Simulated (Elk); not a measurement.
# NiI2: spin-resolved bands and density of states

Aim: the bands and densities of states of NiI2 in the lowest state of several starts.

Calculated with Elk 11.2.3 (patched build); PBE with U = 6.00 eV on Ni d; all-electron APW+lo, Dirac cores, scalar-relativistic bands.

## (1) Set-up

Symmetry: R-3m, No. 166, trigonal system. The conventional cell has a = 3.928 Å, b = 3.928 Å, c = 19.808 Å, α = 90.00°, β = 90.00°, γ = 120.00°. Ni has 6 I at 2.69 Å nearest. Nearest to I lie 3 Ni at 2.69 Å. Farther neighbours and most contacts between anions are not listed.

Structure file:

```cif
data_structure
_symmetry_space_group_name_H-M 'P 1'
_symmetry_Int_Tables_number 1
_cell_length_a 6.9814
_cell_length_b 6.9814
_cell_length_c 6.9814
_cell_angle_alpha 32.678
_cell_angle_beta 32.678
_cell_angle_gamma 32.678
_cell_volume 88.23
loop_
_atom_site_label
_atom_site_type_symbol
_atom_site_fract_x
_atom_site_fract_y
_atom_site_fract_z
_atom_site_occupancy
Ni1 Ni 0.00000 0.00000 0.00000 1
I2 I 0.26046 0.26046 0.26046 1
I3 I 0.73954 0.73954 0.73954 1
```

The cell comes from a database of computed structures and need not be the stable phase.

## (2) Ground-state run

Bands and densities of states are read from a converged potential, so the magnetic state comes first.

This is the lowest of the starts that converged (ferro +).

Moments are seeded by fields in the spheres (the last three columns under atoms), set against the wanted direction and reduced each loop.

Contents of elk.in:

```
tasks
  0

xctype
  20

rgkmax
  7.0

nempty
  8

swidth
  0.001837

reducebf
  0.6

epsengy
  1e-05

maxscl
  100

lmaxi
  3

lmaxo
  10

lmaxapw
  10

spinpol
  .true.

sppath
  './'

avec
  3.71142210877 2.14279068833 12.47754601664
  -3.71142210877 2.14279068833 12.47754601664
  0.00000000000 -4.28558137666 12.47754601664

atoms
  2
  'Ni.in'
  1
  0.0000000000 0.0000000000 0.0000000000   0.000000 0.000000 -0.200000
  'I.in'
  2
  0.2604615500 0.2604615500 0.2604615500   0.000000 0.000000 0.000000
  0.7395384500 0.7395384500 0.7395384500   0.000000 0.000000 0.000000

ngridk
  8 8 8

dft+u
  1 1
  1 2 0.220496 0.000000
```

Launch:

```bash
> OMP_NUM_THREADS=16 elk
```

Numbers of over 12 decimals in the logs are rounded to 6 here.

Output:

```text
Warning(init1): few empty states an atom for a second variation :    8.000000000
 they are its basis, with spin, DFT+U, afieldc (12 by default), in Hartree-Fock and RDMFT; 30 and more for pressures
Warning(gndstate): core states of species 1 leak from the muffin-tin :   0.2722604833E-03
Warning(gndstate): core states of species 2 leak from the muffin-tin :   0.2011859244E-03

--- INFO.OUT ---
┌─────────────────────────┐
│ Elk code version 11.2.3 │
└─────────────────────────┘

All units are atomic (Hartree, Bohr, etc.)

┌─────────────────────────────────────────────────┐
│ Ground-state run starting from atomic densities │
└─────────────────────────────────────────────────┘

Lattice vectors :
   3.711422109       2.142790688       12.47754602
  -3.711422109       2.142790688       12.47754602
   0.000000000      -4.285581377       12.47754602

Species : 1 (Ni)
 parameters loaded from : Ni.in
 name : nickel
 nuclear charge    :   -28.00000000
 electronic charge :    28.00000000
 atomic mass :    106991.5231
 muffin-tin radius :    2.400000000
 number of radial points in muffin-tin :    993
 inner part over the whole radius :   0.9944305101E-02
 number on inner part of muffin-tin    :    701
 approximate nuclear radius :   0.7325707712E-04
 number of mesh points to nuclear radius :    335
 atomic positions (lattice), magnetic fields (Cartesian) :
  1 :   0.00000000  0.00000000  0.00000000    0.00000000  0.00000000 -0.20000000

Species : 2 (I)
 parameters loaded from : I.in
 name : iodine
 nuclear charge    :   -53.00000000
 electronic charge :    53.00000000
 atomic mass :    231332.6972
 muffin-tin radius :    2.600000000
 number of radial points in muffin-tin :   1193
 inner part over the whole radius :   0.9964907323E-02
 number on inner part of muffin-tin    :    851
 approximate nuclear radius :   0.9002358621E-04
 number of mesh points to nuclear radius :    431
 atomic positions (lattice), magnetic fields (Cartesian) :
  1 :   0.26046155  0.26046155  0.26046155    0.00000000  0.00000000  0.00000000
  2 :  -0.26046155 -0.26046155 -0.26046155    0.00000000  0.00000000  0.00000000

Total number of atoms per unit cell :    3
Total muffin-tin volume :    205.1501891
 ratio of muffin-tin to unit cell volume :   0.3445651818

Spin treatment :
 spin-polarised
 global magnetic field (Cartesian) :    0.000000000       0.000000000       0.000000000
 collinear magnetisation in z-direction

Number of Bravais lattice symmetries :    4
Number of crystal symmetries         :    4
Crystal has inversion symmetry
Real symmetric eigensolver will be used

k-point grid :      8     8     8
k-point offset :    0.000000000       0.000000000       0.000000000
k-point set is reduced with full crystal symmetry group
Total number of k-points :      150

Muffin-tin radius times maximum |G+k| :    7.000000000
 using average radius
Maximum |G+k| for APW functions       :    2.763157895
Maximum (1/2)|G+k|²                   :    3.817520776
Maximum |G| for potential and density :    12.00000000
Constant for pseudocharge density :    8
 order of it for each species :   15  15
 order of it for pair densities of each species (exact exchange by exxq0 0: 19) :    8  10
Radial integration step length :    1

G-vector grid sizes :     54    54    54
Number of G-vectors :    17345

Maximum angular momentum used for
 APW functions            :   10
 outer part of muffin-tin :   10
 inner part of muffin-tin :    3

Number of empty states         :     24
Total number of valence states :    100
Total number of core states    :     84

Third-order local-orbitals added for an l without core states : T
Total number of local-orbitals :     52

Exchange-correlation functional :     20     0     0
 Perdew-Burke-Ernzerhof, Phys. Rev. Lett. 77, 3865 (1996)
 gradient requirement :    1
 generalised gradient approximation (GGA)

DFT+U calculation
 fully localised limit (FLL)
 see Phys. Rev. B 52, R5467 (1995)
 species : 1 (Ni), l = 2, U =   0.22049600, J =   0.00000000

Smearing type :    3
 Fermi-Dirac
Smearing width :   0.1837000000E-02
Effective electronic temperature (K) :    580.0787206

Mixing type :    3
 Broyden mixing, J. Phys. A: Math. Gen. 17, L317 (1984)

Kohn-Sham potential initialised from atomic data

┌──────────────────────────────┐
│ Self-consistent loop started │
└──────────────────────────────┘

┌─────────────────┐
│ Loop number : 1 │
└─────────────────┘

Energies :
 Fermi                       :     0.16721085060390E-01
 sum of occupied eigenvalues :     -9570.8124755491
 electron kinetic            :      16640.964361555
 core electron kinetic       :      16098.541721151
 Coulomb                     :     -31972.975778078
 Coulomb potential           :     -25626.066476940
 nuclear-nuclear             :     -1406.6229503458
 electron-nuclear            :     -35533.508295069
 Hartree                     :      4967.1554673363
 Madelung                    :     -19159.942539609
 xc potential                :     -585.66537072230
 xc effective B-field        :    -0.16978978005372E-01
 external B-field            :      0.000000
 exchange                    :     -420.51680003454
 correlation                 :     -7.088559
 DFT+U                       :     0.903836
 electron entropic           :    -0.10159617552579E-02
 total energy                :     -15758.713956066
 (external B-field energy excluded from total)

Density of states at Fermi energy :    92.55308531
 (states/Hartree/unit cell)

Estimated indirect band gap :   0.1030462282E-03
 from k-point 1 to k-point 78
Estimated direct band gap   :   0.3376495209E-02
 at k-point 28

Charges :
 core                        :    84.00000000
 valence                     :    50.00000000
 interstitial                :    4.917303813
 muffin-tins (core leakage)
  species : 1 (Ni)
   atom 1                    :    27.88997660     (  0.2608794761E-03)
  species : 2 (I)
   atom 1                    :    50.59635979     (  0.2032925198E-03)
   atom 2                    :    50.59635979     (  0.2032925198E-03)
 total in muffin-tins        :    129.0826962
 total calculated charge     :    133.9993323
 total charge                :    134.0000000
 error                       :   0.6677062213E-03

Moments :
 interstitial                :   0.1786640772
 muffin-tins
  species : 1 (Ni)
   atom 1                    :   0.6916402972
  species : 2 (I)
   atom 1                    :   0.2385612190
   atom 2                    :   0.2385612190
 total in muffin-tins        :    1.168762735
 total moment                :    1.347426812

[... earlier loops left out ...]

┌──────────────────┐
│ Loop number : 31 │
└──────────────────┘

Energies :
 Fermi                       :     0.167267
 sum of occupied eigenvalues :     -9553.4963097257
 electron kinetic            :      16635.643096901
 core electron kinetic       :      16097.805279231
 Coulomb                     :     -31968.341205268
 Coulomb potential           :     -25632.096076902
 nuclear-nuclear             :     -1406.6229503458
 electron-nuclear            :     -35517.862938899
 Hartree                     :      4956.1446839766
 Madelung                    :     -19152.293166817
 xc potential                :     -556.96098766464
 xc effective B-field        :    -0.82342005484745E-01
 external B-field            :      0.000000
 exchange                    :     -419.93561297499
 correlation                 :     -7.072676
 DFT+U                       :     0.830753
 electron entropic           :    -0.64110889737601E-09
 total energy                :     -15758.875643750
 (external B-field energy excluded from total)

Density of states at Fermi energy :   0.1057910021E-04
 (states/Hartree/unit cell)

Estimated indirect band gap :   0.5764646870E-01
 from k-point 110 to k-point 17
Estimated direct band gap   :   0.6431803622E-01
 at k-point 124

Charges :
 core                        :    84.00000000
 valence                     :    50.00000000
 interstitial                :    5.003710778
 muffin-tins (core leakage)
  species : 1 (Ni)
   atom 1                    :    26.98933398     (  0.2722604833E-03)
  species : 2 (I)
   atom 1                    :    51.00347762     (  0.2011859244E-03)
   atom 2                    :    51.00347762     (  0.2011859244E-03)
 total in muffin-tins        :    128.9962892
 total calculated charge     :    133.9993256
 total charge                :    134.0000000
 error                       :   0.6744011364E-03

Moments :
 interstitial                :  -0.1451818936
 muffin-tins
  species : 1 (Ni)
   atom 1                    :   -1.513340160
  species : 2 (I)
   atom 1                    :  -0.1707389406
   atom 2                    :  -0.1707389406
 total in muffin-tins        :   -1.854818041
 total moment                :   -1.999999934

┌──────────────────────────────┐
│ Self-consistent loop stopped │
└──────────────────────────────┘

Warning : core states of species 1 leak from the muffin-tin :   0.2722604833E-03

Warning : core states of species 2 leak from the muffin-tin :   0.2011859244E-03

Wrote STATE.OUT
```

The job ended after 13 min (16 threads of Arm Neoverse V2, shared host; peak memory 2.2 GiB; 2.3 h of CPU time).

Spin moment in the muffin-tin sphere by atom:

```
atom  spin moment in the muffin-tin sphere (μB)
 Ni1                                      -1.51
  I2                                      -0.17
  I3                                      -0.17
```

Numbers from this step:

* density of states at the Fermi level: 3.89e-7 states/eV/cell
* moment between the spheres: -0.1452 μB
* magnetization: -2 μB
* final state: ferromagnetic

The seeded moments ended reversed as a whole, which leaves the pattern as it was.

## (3) Levels along a path and on the mesh

The potential is kept. Point names follow a standard table for this cell's lattice and can differ from other conventions. The density of states is interpolated from the levels on the mesh (so its value at the Fermi level can differ from the smeared one of the ground-state run), and the bands are solved anew along a path of special points.

elk.in: that of step 2 with these lines changed.

```diff
@@ -1,3 +1,7 @@
 tasks
-  0
+  10
+  20
+  15
+  33
+  73
 
@@ -48,3 +52,3 @@
   1
-  0.0000000000 0.0000000000 0.0000000000   0.000000 0.000000 -0.200000
+  0.0000000000 0.0000000000 0.0000000000   0.000000 0.000000 -0.000200
   'I.in'
@@ -60 +64,22 @@
   1 2 0.220496 0.000000
+
+wplot
+  300 60 1
+  -0.35000 0.25000
+
+plot1d
+  7 84
+  0.00000000 0.00000000 0.00000000
+  0.50000000 0.50000000 0.50000000
+  0.81367213 0.18632787 0.50000000
+  0.49999999 -0.18632785 0.18632786
+  0.50000000 0.00000001 -0.00000001
+  0.00000000 0.00000000 0.00000000
+  0.34316392 -0.34316392 0.00000000
+
+plot3d
+  0 0 0
+  1 0 0
+  0 1 0
+  0 0 1
+  35 35 35
```

Launch:

```bash
> OMP_NUM_THREADS=16 elk
```

Output:

```text
┌─────────────────────────────────┐
│ Elk code version 11.2.3 started │
└─────────────────────────────────┘

Info(readinput): the functional depends on the density's gradient
 muffin-tin radial points multiplied by    2.00000
 (not where nrmtscf is given)

┌───────────────────┐
│ Current task : 10 │
└───────────────────┘

Info(writedos):
 Total density of states written to TDOS.OUT

 Partial density of states written to PDOS_Sss_Aaaaa.OUT
 for all species and atoms

 Spin-quantisation axis :    0.000000000       0.000000000       1.000000000

 Eigenvalues of a random matrix symmetrised with the site
 symmetries in the Yₗₘ basis written to ELMIREP.OUT for all
 species and atoms. Degenerate eigenvalues correspond to
 irreducible representations of each site symmetry group

 Interstitial density of states written to IDOS.OUT

 Fermi energy is at zero in plots

 DOS units are states/Hartree/unit cell

┌───────────────────┐
│ Current task : 20 │
└───────────────────┘

Info(bandstr):
 Band structure plot written to BAND.OUT

 Fermi energy is at zero in plot

 Vertex location lines written to BANDLINES.OUT

┌───────────────────┐
│ Current task : 15 │
└───────────────────┘

Warning(init1): few empty states an atom for a second variation :    8.000000000
 they are its basis, with spin, DFT+U, afieldc (12 by default), in Hartree-Fock and RDMFT; 30 and more for pressures

Info(writelsj):
 muffin-tin L, S and J expectation values written to LSJ.OUT

┌───────────────────┐
│ Current task : 33 │
└───────────────────┘

Info(rhoplot): 3D density plot written to RHO3D.OUT

┌───────────────────┐
│ Current task : 73 │
└───────────────────┘

Info(vecplot):
 3D magnetisation density written to MAG3D.OUT

┌──────────────────┐
│ Elk code stopped │
└──────────────────┘
```

Elapsed: 76 s, on 16 threads; peak memory 2.8 GiB; 7.7 min of CPU time.

Electronic bands along the path, in eV, zero at the Fermi level; # counts the bands kept:

```
          point  up #7  up #8  up #9  up #10  down #7  down #9  down #10  down #11
              Γ  -1.04  -1.04  -0.85    1.41    -1.21    -1.01     -0.99     -0.99
0.56 of the way  -1.68  -1.09  -1.09    1.44    -1.84    -1.26     -0.94     -0.94
              T  -2.34  -1.12  -1.12    1.45    -2.52    -1.29     -0.92     -0.92
        halfway  -2.35  -2.04  -1.73    1.04    -3.54    -1.89     -1.56     -1.41
             H2  -3.38  -2.35  -2.29    1.05    -4.24    -3.45     -1.60     -1.55
0.57 of the way  -3.41  -2.35  -2.32    1.03    -4.13    -3.51     -1.62     -1.55
             H0  -3.38  -2.35  -2.29    1.05    -4.24    -3.45     -1.60     -1.55
0.45 of the way  -3.19  -2.51  -2.36    0.94    -4.38    -3.31     -1.74     -1.56
              L  -2.79  -2.47  -2.39    1.14    -4.83    -2.94     -1.80     -1.18
        halfway  -2.64  -1.73  -1.29    0.97    -3.57    -2.24     -1.17     -0.99
              Γ  -1.04  -1.04  -0.85    1.41    -1.21    -1.01     -0.99     -0.99
        halfway  -2.86  -2.05  -1.44    0.89    -3.60    -2.03     -1.90     -0.81
             S0  -3.41  -2.35  -2.32    1.02    -4.12    -3.51     -1.62     -1.55
```

The density of states has structure finer than the step of the table below, so its rows give means over 1 eV, whole bins alone (the curve runs from -9.52 to 6.75 eV). Peaks (eV: height): up -5.0: 5.82, -4.6: 2.84, 1.0: 4.10, 1.3: 5.21; down -7.1: 7.46, -6.9: 3.67, -6.1: 3.62, -5.8: 9.37; Ni1 d up -5.0: 4.66, -4.6: 1.75, 1.0: 2.97, 1.3: 3.59; Ni1 d down -7.1: 6.47, -6.9: 3.01, -6.1: 2.44, -5.8: 8.22; I2 p up -2.8: 0.676, -2.4: 0.728, -2.1: 0.622, 1.3: 0.479.

Table of density of states by energy, zero at the Fermi level; means over each step; values in states/eV/cell:

```
energy (eV)      up    down  Ni1 d up  Ni1 d down  I2 p up  I2 p down
         -8       0       0         0           0        0          0
         -7       0    2.00         0        1.70        0     0.0600
         -6   0.801    3.00     0.269        2.38    0.107     0.0994
         -5    2.69    1.08      1.85       0.308    0.161      0.164
         -4    1.43   0.916     0.551       0.127    0.210      0.201
         -3    1.90    1.35     0.296      0.0721    0.474      0.364
         -2    1.88    1.21     0.308      0.0730    0.515      0.362
         -1   0.301    1.45    0.0156       0.111   0.0988      0.475
          0       0       0         0           0        0          0
          1    1.99       0      1.41           0    0.150          0
          2  0.0104  0.0295   0.00564      3.9e-4  0.00105    0.00131
          3   0.346   0.608   0.00944     0.00852   0.0203     0.0424
          4   0.665   0.391    0.0140     0.00474   0.0491     0.0281
          5   0.867    1.08    0.0206      0.0189   0.0213     0.0259
          6    1.47    1.51    0.0362      0.0303   0.0519     0.0522
```

## (4) Outcome

- state: ferromagnetic
- largest moment: 1.51 μB

Right at the Fermi level (the table gives means over its steps) the density of states is 0 states/eV a cell for spin up and 0 for spin down: a gap in both channels. Within the window shown, the centres of the Ni1 d states of the two spins lie 3.2 eV apart, a rough measure of the splitting of the spins, to which the U adds. The state is the lowest of the starts that converged. These are Kohn–Sham levels without spin–orbit coupling.

[Logs and program files are shortened in this print: banners, set-up blocks, solver, clock and traceback lines can be left out without a mark of their own.]

[Logs are printed without paths, hosts, clocks, repeated set-up lines and the standing remarks that a program may print on its own settings, such as how far it seeks lower states.]

[Hosts, paths, dates, database ids (printed as entryN), source tags and the programs' standing remarks are cut or masked in the printed files.]

[Where a cell is said to come from a database of computed structures, the database is the Materials Project.]
